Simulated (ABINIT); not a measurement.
An input for ABINIT 10.8.3 (Ca2Pb (Fm-3m)):

```
acell 3*1.0 Angstrom
rprim 
  0.000000000000 3.801573480000 3.801573480000
  3.801573480000 0.000000000000 3.801573480000
  3.801573480000 3.801573480000 0.000000000000
ntypat 2
znucl 20 82
natom 3
typat 1 1 2
xred 
  0.750000000000 0.750000000000 0.750000000000
  0.250000000000 0.250000000000 0.250000000000
  0.000000000000 0.000000000000 0.000000000000
pp_dirpath "pseudos"
pseudos "Ca.upf, Pb.upf"
ecut 32
ngkpt 2 2 2
nshiftk 1
shiftk 0 0 0
kptopt 1
chksymbreak 0
istwfk *1
occopt 1
irdwfk 1
optdriver 3
nband 74
ecuteps 3.6
inclvkb 0
awtr 1
symchi 1
indata_prefix "in"
outdata_prefix "out"
tmpdata_prefix "tmp"
```

```sh
OMP_NUM_THREADS=1 mpirun -n 4 abinit run.abi > log
```

**Question.** How long will it take on 4 MPI ranks of AMD EPYC 7571, shared host, and how much memory?

It took 17 s; on shared hardware allow 8.5 s to 34 s. Peak host memory was 0.72 GiB.

[Paths, hosts, dates, memory and timing lines, banners, echoed tables and standing remarks are left out of the program output.]

[Logs are printed without paths, hosts, clocks, repeated set-up lines and the standing remarks that a program may print on its own settings, such as how far it seeks lower states.]

[Runs of the session that timed out or met a known fault of the program may be left out.]

[Hosts, paths, dates, database ids (printed as entryN), source tags and the programs' standing remarks are cut or masked in the printed files.]

[G0W0 gaps are taken among the corrected bands and points alone; a level outside them can change the order at an edge.]

[Where the unnamed code stands beside ABINIT at settings called matched, ABINIT's density can come from a denser mesh and the files from another edition; pairs whose starting gaps differed by over 0.03 eV were left out, so agreement reads better than it is.]
